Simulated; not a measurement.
# Calculated records

Some values are withheld and marked by numbers in brackets.

## Bands by layer and vacuum level of monolayer GeSe, strain -1 %

The cell holds 4 atoms: 2 Ge and 2 Se. Cell: a = 3.782 Å, b = 4.336 Å, c = 17.784 Å, α = 90.0°, β = 90.0°, γ = 90.0°. It derives from GeSe. How the cell was made: sheets cut from a layered crystal; 1 sheet; biaxial strain (%): -1.; then relaxed. Regions: L1, 2 atoms (1 Se and 1 Ge); L2, 2 atoms (1 Ge and 1 Se). Vacuum lies along c.

```xyz
4
Lattice="3.7818 0.0000 0.0000 0.0000 4.3362 0.0000 0.0000 0.0000 17.7838" Properties=species:S:1:pos:R:3
Ge    0.9455    1.7488   10.1042
Se    2.8363   -0.0274   10.1670
Se    0.9455    2.1407    7.6168
Ge    2.8363    3.9169    7.6796
```

```yaml
method: DFT, PBEsol, plane-wave PAW, scalar-relativistic; PAW set soft_1
program: unnamed code
settings_of_one_run: cutoff 420 eV, 8×6×1 k-mesh, Fermi-Dirac occupations, smearing width 0.02 eV, photon energies (21.2, 60, 150, 1486.7, 9251.7) eV, gaussian fwhm 0.45 eV, lorentzian fwhm at zero 0.05 eV, lorentzian slope 0.03 eV per eV, sample temperature 20 K, light unpolarised, analyser angle 54.7 deg from the beam (unpolarised) or the polarisation (linear), emission gaussian fwhm 0.3 eV, emission angle 75 deg from the normal, DOS method Gaussian, spectral half width 0.05 eV, supercell matrix ([1, 0, 0], [0, 1, 0], [0, 0, 1]), primitive lattice ([3.7818, 0.0, 0.0], [0.0, 4.3362, 0.0], [0.0, 0.0, 17.78382]) Å, paw, PAW set soft 1
cost: 2 runs, 31 s in all on 4 threads of Arm Neoverse V2, shared host (the runs of this entry)
notes: The affinity uses the Kohn–Sham gap, which is too small, so the true affinity is lower and the true ionisation potential usually higher.
ionisation_potential: [1]
electron_affinity_kohn_sham: [2]
```

Q: Give the missing entries.

[1] ionisation potential (GeSe): 4.29 eV. The valence top of monolayer GeSe, strain -1 % lies 4.29 eV below the vacuum and the lowest empty level 3.63 eV.
[2] electron affinity (Kohn–Sham) (GeSe): 3.63 eV. The valence top of monolayer GeSe, strain -1 % lies 4.29 eV below the vacuum and the lowest empty level 3.63 eV.

[Logs are printed without paths, hosts, clocks, repeated set-up lines and the standing remarks that a program may print on its own settings, such as how far it seeks lower states.]

[Hosts, paths, dates, database ids (printed as entryN), source tags and the programs' standing remarks are cut or masked in the printed files.]

[Maps of the electrostatic potential energy from the program leave out the sawtooth potential of an applied field or a dipole correction, so their vacuum need not be flat; work functions include it.]
